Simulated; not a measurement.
# SiC (F-43m): the host for defect calculations, part 2 of 2

Before any defect goes in: SiC (F-43m) at rest, and how it screens a charge.

Plane-wave PAW DFT, r2SCAN; relaxation of the host's cell and atoms (the session's first sound run).

So far, mean electronic dielectric tensor: step 3 (dielectric tensors of the host) 7.06.

**4. Primitive cell on a dense mesh**

A dense mesh gives the host's converged energy, against which the supercell's sampling is tested.

This step: plane-wave PAW DFT, r2SCAN; single point of the host's primitive cell on a dense mesh.

dense/input.yaml

```yaml
crystal:
  lattice:
    - [0.0, 2.1781496628, 2.1781496628]
    - [2.1781496628, 0.0, 2.1781496628]
    - [2.1781496628, 2.1781496628, 0.0]
  atoms:
    - { symbol: Si, position: [0.0, 0.0, 0.0] }
    - { symbol: C, position: [0.25, 0.25, 0.25] }
basis:
  ecutwfc: 500
  xc_grid: 2
hamiltonian:
  xc: r2scan
kpoints:
  mp_grid: { grid: [11, 11, 11] }
scf:
  occupations: { method: fermi_dirac, width: 0.01 }
  max_iter: 80
```

On the command line:

```
dft run input.yaml --threads 4 --pin off --max-ram 9420MiB --backend cpu --events-out ev --progress --plain --runs-dir out
```

Numbers of over 12 decimals in the logs are rounded to 6 here.

Output:

```text
[...]
Crystal: 2 atoms, lattice volume = 20.668 Å³
Basis set: ecut = 500 eV, 531 PW (Γ), exchange–correlation on 48×48×48 points (8 copies of the dense FFT grid, shifted against one another)
Bands: 8, of which v1, the nominal top of the filled ones, is band 4 counted from 1 (3 counted from 0)
Symmetry: 24 space group operations
[...]
k-points: 56 of 1331 (time reversal used)
[...]
SCF iter   1: F=—  HF=-891.289699 eV  |F-HF|=—  |Δ(HF+E_count)|=         —  Δρ=5.86e-3  dr2=4.77e-3  dr2_τ=1.95e-1  ethr=1.77e-3  ⟨swp⟩=6.1  Hψ=3954  notcnv=0
[...]
SCF iter   6: F=-891.333978 eV  HF=-891.333978 eV  |F-HF|=1.26e-8  |Δ(HF+E_count)|=   6.39e-8  Δρ=2.35e-5  dr2=9.18e-8  dr2_τ=7.09e-10  ethr=1.25e-9  ⟨swp⟩=2.0  Hψ=896  notcnv=0
SCF 1 converged in 6 iterations: F = -891.333978 eV  dr2 = 9.18e-8
[...]
SCF converged after 6 iterations
Free energy (F): -891.333978 eV
[...]
Internal energy: -891.333978 eV  (E = F + TS)
E sigma→0 (E₀):  -891.333978 eV
Fermi energy:    10.280328 eV
[...]
```

Elapsed: 0.69 s, on 4 threads of Arm Neoverse V1, shared host; peak memory 0.27 GiB; 2.2 s of CPU time.

**5. Self-consistent run**

This step: plane-wave PAW DFT, r2SCAN; single point of the defect-free supercell, a test of its k-points.

System of this step: SiC (F-43m). The cell holds 64 atoms: 32 Si and 32 C. Cell: a = 8.713 Å, b = 8.713 Å, c = 8.713 Å, α = 90.0°, β = 90.0°, γ = 90.0°.

pristine.sampling/input.yaml

```yaml
crystal:
  lattice:
    - [8.712598651, 0.0, 0.0]
    - [0.0, 0.0, -8.712598651]
    - [0.0, 8.712598651, 0.0]
  atoms:
    - { symbol: Si, position: [0.0, 0.0, 0.0] }
    - { symbol: Si, position: [0.0, 0.25, 0.25] }
    - { symbol: Si, position: [0.25, 0.0, 0.25] }
    - { symbol: Si, position: [0.25, 0.25, 0.0] }
    - { symbol: C, position: [0.125, 0.125, 0.375] }
    - { symbol: C, position: [0.125, 0.375, 0.125] }
    - { symbol: C, position: [0.375, 0.125, 0.125] }
    - { symbol: C, position: [0.375, 0.375, 0.375] }
    - { symbol: Si, position: [0.0, 0.0, 0.5] }
    - { symbol: Si, position: [0.0, 0.25, 0.75] }
    - { symbol: Si, position: [0.25, 0.0, 0.75] }
    - { symbol: Si, position: [0.25, 0.25, 0.5] }
    - { symbol: C, position: [0.125, 0.125, 0.875] }
    - { symbol: C, position: [0.125, 0.375, 0.625] }
    - { symbol: C, position: [0.375, 0.125, 0.625] }
    - { symbol: C, position: [0.375, 0.375, 0.875] }
    - { symbol: Si, position: [0.0, 0.5, 0.0] }
    - { symbol: Si, position: [0.0, 0.75, 0.25] }
    - { symbol: Si, position: [0.25, 0.5, 0.25] }
    - { symbol: Si, position: [0.25, 0.75, 0.0] }
    - { symbol: C, position: [0.125, 0.625, 0.375] }
    - { symbol: C, position: [0.125, 0.875, 0.125] }
    - { symbol: C, position: [0.375, 0.625, 0.125] }
    - { symbol: C, position: [0.375, 0.875, 0.375] }
    - { symbol: Si, position: [0.0, 0.5, 0.5] }
    - { symbol: Si, position: [0.0, 0.75, 0.75] }
    - { symbol: Si, position: [0.25, 0.5, 0.75] }
    - { symbol: Si, position: [0.25, 0.75, 0.5] }
    - { symbol: C, position: [0.125, 0.625, 0.875] }
    - { symbol: C, position: [0.125, 0.875, 0.625] }
    - { symbol: C, position: [0.375, 0.625, 0.625] }
    - { symbol: C, position: [0.375, 0.875, 0.875] }
    - { symbol: Si, position: [0.5, 0.0, 0.0] }
    - { symbol: Si, position: [0.5, 0.25, 0.25] }
    - { symbol: Si, position: [0.75, 0.0, 0.25] }
    - { symbol: Si, position: [0.75, 0.25, 0.0] }
    - { symbol: C, position: [0.625, 0.125, 0.375] }
    - { symbol: C, position: [0.625, 0.375, 0.125] }
    - { symbol: C, position: [0.875, 0.125, 0.125] }
    - { symbol: C, position: [0.875, 0.375, 0.375] }
    - { symbol: Si, position: [0.5, 0.0, 0.5] }
    - { symbol: Si, position: [0.5, 0.25, 0.75] }
    - { symbol: Si, position: [0.75, 0.0, 0.75] }
    - { symbol: Si, position: [0.75, 0.25, 0.5] }
    - { symbol: C, position: [0.625, 0.125, 0.875] }
    - { symbol: C, position: [0.625, 0.375, 0.625] }
    - { symbol: C, position: [0.875, 0.125, 0.625] }
    - { symbol: C, position: [0.875, 0.375, 0.875] }
    - { symbol: Si, position: [0.5, 0.5, 0.0] }
    - { symbol: Si, position: [0.5, 0.75, 0.25] }
    - { symbol: Si, position: [0.75, 0.5, 0.25] }
    - { symbol: Si, position: [0.75, 0.75, 0.0] }
    - { symbol: C, position: [0.625, 0.625, 0.375] }
    - { symbol: C, position: [0.625, 0.875, 0.125] }
    - { symbol: C, position: [0.875, 0.625, 0.125] }
    - { symbol: C, position: [0.875, 0.875, 0.375] }
    - { symbol: Si, position: [0.5, 0.5, 0.5] }
    - { symbol: Si, position: [0.5, 0.75, 0.75] }
    - { symbol: Si, position: [0.75, 0.5, 0.75] }
    - { symbol: Si, position: [0.75, 0.75, 0.5] }
    - { symbol: C, position: [0.625, 0.625, 0.875] }
    - { symbol: C, position: [0.625, 0.875, 0.625] }
    - { symbol: C, position: [0.875, 0.625, 0.625] }
    - { symbol: C, position: [0.875, 0.875, 0.875] }
basis:
  ecutwfc: 500
  xc_grid: 2
hamiltonian:
  xc: r2scan
kpoints:
  mp_grid: { grid: [1, 1, 1] }
scf:
  occupations: { method: fermi_dirac, width: 0.01 }
  max_iter: 80
```

Output:

```text
[...]
Crystal: 64 atoms, lattice volume = 661.368 Å³
Basis set: ecut = 500 eV, 16831 PW (Γ), exchange–correlation on 128×128×128 points (8 copies of the dense FFT grid, shifted against one another)
Bands: 192, of which v1, the nominal top of the filled ones, is band 128 counted from 1 (127 counted from 0)
Symmetry: 768 space group operations
[...]
k-points: 1
[...]
SCF iter   1: F=—  HF=-28517.207871 eV  |F-HF|=—  |Δ(HF+E_count)|=         —  Δρ=7.97e-3  dr2=4.44e-1  dr2_τ=6.79e0  ethr=1.77e-3  ⟨swp⟩=6.0  Hψ=820  notcnv=0  defer=23
[...]
SCF iter   3: F=—  HF=-28518.719972 eV  |F-HF|=—  |Δ(HF+E_count)|=   7.11e-3  Δρ=6.59e-4  dr2=2.09e-3  dr2_τ=4.82e-4  ethr=5.83e-5  ⟨swp⟩=2.0  Hψ=255  notcnv=0  defer=11
automatic band count: iteration 3 solves 148 bands in place of 192: the levels show a gap, and the empty bands left out lie too high to hold charge; the band table lists the bands solved (type scf.n_extra_bands for more)
SCF iter   4: F=—  HF=-28518.720314 eV  |F-HF|=—  |Δ(HF+E_count)|=   3.42e-4  Δρ=2.18e-4  dr2=2.70e-4  dr2_τ=4.81e-6  ethr=8.17e-7  ⟨swp⟩=2.0  Hψ=274  notcnv=0  defer=11
[...]
SCF iter   6: F=-28518.721219 eV  HF=-28518.721219 eV  |F-HF|=8.85e-8  |Δ(HF+E_count)|=   3.71e-6  Δρ=6.49e-6  dr2=2.15e-7  dr2_τ=5.83e-9  ethr=2.58e-10  ⟨swp⟩=3.0  Hψ=335  notcnv=0
SCF 1 converged in 6 iterations: F = -28518.721219 eV  dr2 = 2.15e-7
[...]
SCF converged after 6 iterations
Free energy (F): -28518.721219 eV
[...]
Internal energy: -28518.721219 eV  (E = F + TS)
E sigma→0 (E₀):  -28518.721219 eV
Fermi energy:    10.265769 eV
[...]
```

Wall time 3.5 s (4 threads); peak memory 0.89 GiB.

Numbers from this step:

```
energy over dense mesh : 0.06197 eV/atom
```

**6. Outcome**

| Quantity | Value |
| --- | --- |
| primitive cell vectors, lengths | 3.080, 3.080, 3.080 Å |
| electronic dielectric constant | 7.06 |
| static dielectric constant | 10.43 |
| gap on the k-mesh of the response run (PBEsol) | 1.39 eV |
| energy an atom at the zone centre alone less that on the dense mesh | 0.062 eV |

The k-mesh can miss the band edges, so this gap is an upper bound at this level. All at zero temperature.

[Logs are printed without paths, hosts, clocks, repeated set-up lines and the standing remarks that a program may print on its own settings, such as how far it seeks lower states.]

[Hosts, paths, dates, database ids (printed as entryN), source tags and the programs' standing remarks are cut or masked in the printed files.]

[Runs of the host that timed out are not shown.]

[For some hosts the program warned that the k-mesh of the response run may be too coarse for force constants and the static dielectric constant; such warnings are not always shown.]

[The program warned that the k-mesh of a response run behind this text may be too coarse: force constants, and the static dielectric constant and all else formed from them, are not shown converged.]
